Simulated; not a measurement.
## Preparing Li2TeO3 (C2/m) as a host crystal

Aim: the runs on the perfect crystal Li2TeO3 (C2/m) that a defect calculation needs first.

Method: plane-wave PAW DFT, LDA; single point of the host's primitive cell on a dense mesh, in the first sound run; inputs show where later runs differ.

## (1) The structure

The structure is monoclinic, space group C2/m (No. 12). Conventional cell: a = 4.709 Å, b = 9.516 Å, c = 13.186 Å, α = 90.00°, β = 94.39°, γ = 90.00°. Nearest to Li lie 4 O at 1.89 to 1.94 Å. Nearest to Te lie 3 O at 1.86 to 1.87 Å. Nearest to O lie 1 Te at 1.87 Å and 2 Li at 1.89 Å. Nearest to O lie 1 Te at 1.86 Å and 3 Li at 1.89 to 1.94 Å. Farther neighbours and most contacts between anions are not listed.

## (2) Primitive cell on a dense mesh

A dense mesh gives the host's converged energy, against which the supercell's sampling is tested.

dense/input.yaml

```yaml
crystal:
  lattice:
    - [2.3545687359, -4.758140047, -0.0022997514]
    - [2.3545687359, 4.758140047, -0.0022997514]
    - [-0.9960535404, 0.0, 13.1484130023]
  atoms:
    - { symbol: Li, position: [0.3701776376, 0.0547890779, 0.0677622436] }
    - { symbol: Li, position: [0.0547890779, 0.3701776376, 0.0677622436] }
    - { symbol: Li, position: [0.9452109221, 0.6298223624, 0.9322377564] }
    - { symbol: Li, position: [0.6298223624, 0.9452109221, 0.9322377564] }
    - { symbol: Te, position: [0.7370287959, 0.7370287959, 0.1654170254] }
    - { symbol: Te, position: [0.2629712041, 0.2629712041, 0.8345829746] }
    - { symbol: O, position: [0.6596911947, 0.6596911947, 0.8540104584] }
    - { symbol: O, position: [0.3403088053, 0.3403088053, 0.1459895416] }
    - { symbol: O, position: [0.9565149177, 0.6577592604, 0.0798612504] }
    - { symbol: O, position: [0.3422407396, 0.0434850823, 0.9201387496] }
    - { symbol: O, position: [0.6577592604, 0.9565149177, 0.0798612504] }
    - { symbol: O, position: [0.0434850823, 0.3422407396, 0.9201387496] }
basis:
  ecutwfc: 420
  xc_grid: 2
hamiltonian:
  xc: lda
kpoints:
  mp_grid: { grid: [7, 7, 2] }
scf:
  occupations: { method: fermi_dirac, width: 0.01 }
  max_iter: 80
```

Started as:

```sh
$ dft run input.yaml --threads 4 --pin off --max-ram 15073MiB --backend cpu --events-out ev --progress --plain --runs-dir out
```

Numbers of over 12 decimals in the logs are rounded to 6 here.

The program printed:

```text
Engine: dft, aarch64-unknown-linux-gnu
Pseudopotentials: kind: paw
Pseudopotential: Li, paw, valence charge 3, recommended cutoff 420 eV (normal), Li.paw
Pseudopotential: Te, paw, valence charge 16, recommended cutoff 420 eV (normal), Te.paw
Pseudopotential: O, paw, valence charge 6, recommended cutoff 420 eV (normal), O.paw
Functional definition: SPW92
  exchange = slater_x
  correlation = pw_c
Crystal: 12 atoms, lattice volume = 294.591 Å³
Basis set: ecut = 420 eV, 5725 PW (Γ), exchange–correlation on 72×72×180 points (8 copies of the dense FFT grid, shifted against one another)
Bands: 52, of which v1, the nominal top of the filled ones, is band 40 counted from 1 (39 counted from 0)
Symmetry: 4 space group operations
Space group: C2/m (ITA 12), of the structure as read, at distance tolerance 6.7e-5 Å
k-points: 32 of 98
Non-local potential: Li, projectors of the file, l = 0: 3, l = 1: 2, l = 2: 1
Non-local potential: Te, projectors of the file, l = 0: 2, l = 1: 2, l = 2: 2, l = 3: 2
Non-local potential: O, projectors of the file, l = 0: 2, l = 1: 2, l = 2: 1
PAW form: soft (Blöchl's): semilocal exchange-correlation on the pseudo side does not see the compensation charge
PAW frozen core: Te, regenerated for the run's functional, and the local potential with it (the file was generated under x = pbe(κ = 0.804, μ = 0.219515), c = pbe(β = 0.066725))
PAW frozen core: O, regenerated for the run's functional, and the local potential with it (the file was generated under x = pbe(κ = 0.804, μ = 0.219515), c = pbe(β = 0.066725))
PAW one-centre angular grid: Li, 110 points (default); XC on 64 Gauss nodes
PAW one-centre angular grid: Te, 590 points (default); XC on 64 Gauss nodes
PAW one-centre angular grid: O, 110 points (default); XC on 64 Gauss nodes
Initial density: superposition of atomic densities (neutral atoms: chi_scale 0, normalization atom), corrected by the library's trained network
Initial wavefunctions: pseudopotential atomic-orbital guess
Functional: x = slater, c = lda
SCF iter   1: F=—  HF=-17797.408595 eV  |F-HF|=—  |Δ(HF+E_count)|=         —  Δρ=1.03e-2  dr2=2.82e-1  ethr=1.77e-3  ⟨swp⟩=8.7  Hψ=7721  notcnv=0  defer=10
preconditioner: auto → Resta (q_TF=auto, 2.196 Å⁻¹)  ε∞=2.5  [insulator: Δε(μ)=3.889 eV  Ē_g=12.547 eV  σ=0.010 eV  W_gap=1.00  n_scr=50 (ndim 8)  ℏωp=15.6 eV  f_vac=0.488  D(μ)=0.00/eV (n_scr^D=0)  ε∞_Penn≈2.5  vacuum switching on, ρ_ref=1.1e-2 e/Å³]
SCF iter   2: F=—  HF=-17797.332616 eV  |F-HF|=—  |Δ(HF+E_count)|=   7.60e-2  Δρ=4.37e-3  dr2=3.77e-2  ethr=3.52e-4  ⟨swp⟩=3.0  Hψ=3008  notcnv=0  defer=190
SCF iter   3: F=—  HF=-17797.321299 eV  |F-HF|=—  |Δ(HF+E_count)|=   1.13e-2  Δρ=1.49e-3  dr2=4.01e-3  ethr=4.71e-5  ⟨swp⟩=3.0  Hψ=2601  notcnv=0  defer=94
automatic band count: iteration 3 solves 49 bands in place of 52: the levels show a gap, and the empty bands left out lie too high to hold charge; the band table lists the bands solved (type scf.n_extra_bands for more)
SCF iter   4: F=—  HF=-17797.319636 eV  |F-HF|=—  |Δ(HF+E_count)|=   1.66e-3  Δρ=4.76e-4  dr2=5.37e-4  ethr=5.01e-6  ⟨swp⟩=3.0  Hψ=3082  notcnv=0  defer=94
SCF iter   5: F=—  HF=-17797.319552 eV  |F-HF|=—  |Δ(HF+E_count)|=   8.42e-5  Δρ=1.72e-4  dr2=7.36e-5  ethr=6.71e-7  ⟨swp⟩=2.8  Hψ=3136  notcnv=0  defer=94
SCF iter   6: F=—  HF=-17797.319561 eV  |F-HF|=—  |Δ(HF+E_count)|=   9.02e-6  Δρ=3.43e-5  dr2=4.06e-6  ethr=9.20e-8  ⟨swp⟩=2.0  Hψ=2190  notcnv=0  defer=94
SCF iter   7: F=—  HF=-17797.319562 eV  |F-HF|=—  |Δ(HF+E_count)|=   8.07e-7  Δρ=8.85e-6  dr2=2.73e-7  ethr=5.07e-9  ⟨swp⟩=2.1  Hψ=2177  notcnv=0  defer=94
SCF iter   8: F=-17797.319562 eV  HF=-17797.319562 eV  |F-HF|=4.98e-9  |Δ(HF+E_count)|=   1.43e-7  Δρ=1.83e-6  dr2=1.48e-8  ethr=1.25e-10  ⟨swp⟩=2.8  Hψ=3154  notcnv=0
SCF 1 converged in 8 iterations: F = -17797.319562 eV  dr2 = 1.48e-8
  greatest PAW one-centre occupation: 1.000 electrons in one spin orbital (limit 2), on the Li atom at site 3 (counted from 0), in its partial waves of l = 0
SCF converged after 8 iterations
Free energy (F): -17797.319562 eV
Harris-Foulkes:  -17797.319562 eV  (|F-HF|=4.98e-9)
Internal energy: -17797.319562 eV  (E = F + TS)
E sigma→0 (E₀):  -17797.319562 eV
Fermi energy:    1.545579 eV
--- Per-component energies (eV) ---
  E_band       = -1410.956802
  E_kinetic    = 1507.880138
  E_local      = -22399.559347  (includes V_loc(G=0)·N_el)
  E_nonlocal   = -438.964424
  E_hartree    = 10892.335458
  E_xc         = -726.735054
  E_vxc        = -826.845365  (∫ρ·V_xc dr)
  E_paw        = -9981.742990  (= ΣΔE_a)
  E_vpaw       = -1038.140441  (= ΣTr[D̂ρ^β])
  E_aug_tail   = 0.014488  (compensation charges beyond the density's cutoff)
  E_ewald      = 3347.513318
  E_core_change = 1.938851  (= ΣΔE_core)
  E_smearing   = -0.000000  (= −TS)
  E_closure    = 0.000000  (closes the sum)
  Σ components = -17797.319562   (vs F -17797.319562, Δ=0.00e0)
```

Wall time 6.4 s (4 threads of Arm Neoverse V1, shared host); peak memory 0.84 GiB.

The column dr2 measures how far the density is from self-consistency, as an energy; F and HF (Harris–Foulkes) agree once it is small.

## (3) Self-consistent run

This step: plane-wave PAW DFT, LDA; single point of the defect-free supercell, a test of its k-points.

System of this step: Li2TeO3 (C2/m). The cell holds 192 atoms: 64 Li, 32 Te and 96 O. Its edges and angles: a = 16.261 Å, b = 27.316 Å, c = 21.235 Å, α = 83.1°, β = 60.2°, γ = 40.4°.

pristine.sampling/input.yaml

```yaml
crystal:
  lattice:
    - [-0.9960535404, 9.516280094, 13.1484130023]
    - [7.4261678627, 0.0, 26.287626999]
    - [9.4182749435, 19.0325601879, -0.0091990056]
  atoms:
    - { symbol: Li, position: [0.348792303, 0.3594849703, 0.2467567086] }
    - { symbol: Li, position: [0.348792303, 0.3594849703, 0.4967567086] }
    - { symbol: Li, position: [0.848792303, 0.1094849703, 0.2467567086] }
    - { symbol: Li, position: [0.848792303, 0.1094849703, 0.4967567086] }
    - { symbol: Li, position: [0.0064865828, 0.0306378304, 0.0756038485] }
    - { symbol: Li, position: [0.0064865828, 0.0306378304, 0.3256038485] }
    - { symbol: Li, position: [0.5064865828, 0.2806378304, 0.0756038485] }
    - { symbol: Li, position: [0.5064865828, 0.2806378304, 0.3256038485] }
    - { symbol: Li, position: [0.4935134172, 0.2193621696, 0.1743961515] }
    - { symbol: Li, position: [0.4935134172, 0.2193621696, 0.4243961515] }
    - { symbol: Li, position: [0.9935134172, 0.4693621696, 0.1743961515] }
    - { symbol: Li, position: [0.9935134172, 0.4693621696, 0.4243961515] }
    - { symbol: Li, position: [0.151207697, 0.3905150297, 0.0032432914] }
    - { symbol: Li, position: [0.151207697, 0.3905150297, 0.2532432914] }
    - { symbol: Li, position: [0.651207697, 0.1405150297, 0.0032432914] }
    - { symbol: Li, position: [0.651207697, 0.1405150297, 0.2532432914] }
    - { symbol: Te, position: [0.2141941148, 0.4756114554, 0.1429029426] }
    - { symbol: Te, position: [0.2141941148, 0.4756114554, 0.3929029426] }
    - { symbol: Te, position: [0.7141941148, 0.2256114554, 0.1429029426] }
    - { symbol: Te, position: [0.7141941148, 0.2256114554, 0.3929029426] }
    - { symbol: Te, position: [0.2858058852, 0.2743885446, 0.1070970574] }
    - { symbol: Te, position: [0.2858058852, 0.2743885446, 0.3570970574] }
    - { symbol: Te, position: [0.7858058852, 0.0243885446, 0.1070970574] }
    - { symbol: Te, position: [0.7858058852, 0.0243885446, 0.3570970574] }
    - { symbol: O, position: [0.0971596319, 0.3784254132, 0.201420184] }
    - { symbol: O, position: [0.0971596319, 0.3784254132, 0.451420184] }
    - { symbol: O, position: [0.5971596319, 0.1284254132, 0.201420184] }
    - { symbol: O, position: [0.5971596319, 0.1284254132, 0.451420184] }
    - { symbol: O, position: [0.4028403681, 0.3715745868, 0.048579816] }
    - { symbol: O, position: [0.4028403681, 0.3715745868, 0.298579816] }
[... 156 atom lines left out ...]
    - { symbol: O, position: [0.711050995, 0.6844051277, 0.7191634168] }
    - { symbol: O, position: [0.711050995, 0.6844051277, 0.9691634168] }
    - { symbol: O, position: [0.4383268336, 0.740905958, 0.6055254975] }
    - { symbol: O, position: [0.4383268336, 0.740905958, 0.8555254975] }
    - { symbol: O, position: [0.9383268336, 0.990905958, 0.6055254975] }
    - { symbol: O, position: [0.9383268336, 0.990905958, 0.8555254975] }
basis:
  ecutwfc: 420
  xc_grid: 2
hamiltonian:
  xc: lda
kpoints:
  mp_grid: { grid: [1, 1, 1] }
scf:
  occupations: { method: fermi_dirac, width: 0.01 }
  max_iter: 80
```

The program printed:

```text
[...]
Crystal: 192 atoms, lattice volume = 4713.459 Å³
Basis set: ecut = 420 eV, 92127 PW (Γ), exchange–correlation on 240×384×288 points (8 copies of the dense FFT grid, shifted against one another)
Bands: 832, of which v1, the nominal top of the filled ones, is band 640 counted from 1 (639 counted from 0)
Symmetry: 32 space group operations
[...]
k-points: 1
[...]
SCF iter   1: F=—  HF=-284758.530007 eV  |F-HF|=—  |Δ(HF+E_count)|=         —  Δρ=1.04e-2  dr2=4.64e0  ethr=1.77e-3  ⟨swp⟩=7.0  Hψ=3613  notcnv=0  defer=57
[...]
SCF iter   8: F=-284757.117269 eV  HF=-284757.117269 eV  |F-HF|=1.29e-7  |Δ(HF+E_count)|=   2.44e-6  Δρ=2.16e-6  dr2=2.96e-7  ethr=7.81e-11  ⟨swp⟩=3.0  Hψ=1676  notcnv=0
SCF 1 converged in 8 iterations: F = -284757.117269 eV  dr2 = 2.96e-7
[...]
SCF converged after 8 iterations
Free energy (F): -284757.117269 eV
[...]
Internal energy: -284757.117269 eV  (E = F + TS)
E sigma→0 (E₀):  -284757.117269 eV
Fermi energy:    1.532418 eV
[...]
```

Run time: 1.9 min. Hardware: 4 threads; peak memory 8.2 GiB.

Numbers from this step:

```yaml
energy_over_dense_mesh: -2.23e-5 eV/atom
```

(Continued in part 2 of 3.)

[Logs are printed without paths, hosts, clocks, repeated set-up lines and the standing remarks that a program may print on its own settings, such as how far it seeks lower states.]

[Hosts, paths, dates, database ids (printed as entryN), source tags and the programs' standing remarks are cut or masked in the printed files.]

[Runs of the host that timed out are not shown.]

[For some hosts the program warned that the k-mesh of the response run may be too coarse for force constants and the static dielectric constant; such warnings are not always shown.]
